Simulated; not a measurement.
The system is SnSeS (model structure).

The cell holds 3 atoms: 1 Sn, 1 Se and 1 S. Its edges and angles: a = 3.785 Å, b = 3.785 Å, c = 29.354 Å, α = 90.0°, β = 90.0°, γ = 120.0°. All Ti replaced by Sn in a single layer of TiSeS. Vacuum lies along c.

```xyz
3
Lattice="3.7849 0.0000 0.0000 -1.8924 3.2778 0.0000 0.0000 0.0000 29.3539" Properties=species:S:1:pos:R:3
Sn    0.0000    0.0000    9.3667
Se    1.8924    1.0926   10.9815
S     0.0000    2.1852    7.9086
```

Level of theory: DFT, PBE, plane-wave PAW, default files, scalar-relativistic, independent-particle optical response without local fields. Settings: response mesh 18×18×1, line width 0.15 eV, cutoff 290 eV, fixed occupations, geometry relaxed. Values taken over the cell's volume include its vacuum. Excitons and phonon-assisted transitions are missing, and so are local fields; PBE gaps are as a rule too small, which pulls the onset down and the polarisability up.

Q: What does the calculation give for the absorbance of the free sheet against photon energy?

Light drives vertical transitions, so the absorption sets in only above the least direct gap, 1.37 eV, apart from the broadening. Distinct peaks of the absorbance of the free sheet, E ∥ x or y stand at 3.60, 4.70, 6.40 and 8.65 eV; the one at 4.7 eV is strongest. It passes 3 % of its top at 1.5 eV.

The absorbance of the free sheet, E ∥ x or y has structure finer than the step of the table below, so its rows give means over 0.5 eV, whole bins alone (the curve runs from 0 to 15 eV). Peaks (eV: height): 3.60: 19.5, 4.70: 22.2, 6.40: 16.5, 8.65: 13.5.

Absorbance of the free sheet, E ∥ x or y against photon energy; means over each step:

```csv
photon energy (eV),"absorbance of the free sheet, E ∥ x or y (%)"
0.5,0
1.0,0.00902
1.5,0.767
2.0,2.02
2.5,3.29
3.0,4.85
3.5,15.6
4.0,13.7
4.5,16.5
5.0,17.0
5.5,13.3
6.0,14.9
6.5,15.4
7.0,8.22
7.5,5.63
8.0,6.15
8.5,11.2
9.0,10.5
9.5,7.18
10.0,6.22
10.5,4.74
11.0,4.94
11.5,5.10
12.0,4.58
12.5,4.43
13.0,3.75
13.5,3.52
14.0,2.89
14.5,2.61
```

Measured cost: 53 s on 4 threads of Arm Neoverse V2, shared host (SCF and optical response, PBE, SnSeS, 3 atoms, k-mesh 7×7×1, cutoff 290 eV, dense mesh 18×18×1).

[Logs are printed without paths, hosts, clocks, repeated set-up lines and the standing remarks that a program may print on its own settings, such as how far it seeks lower states.]

[Hosts, paths, dates, database ids (printed as entryN), source tags and the programs' standing remarks are cut or masked in the printed files.]
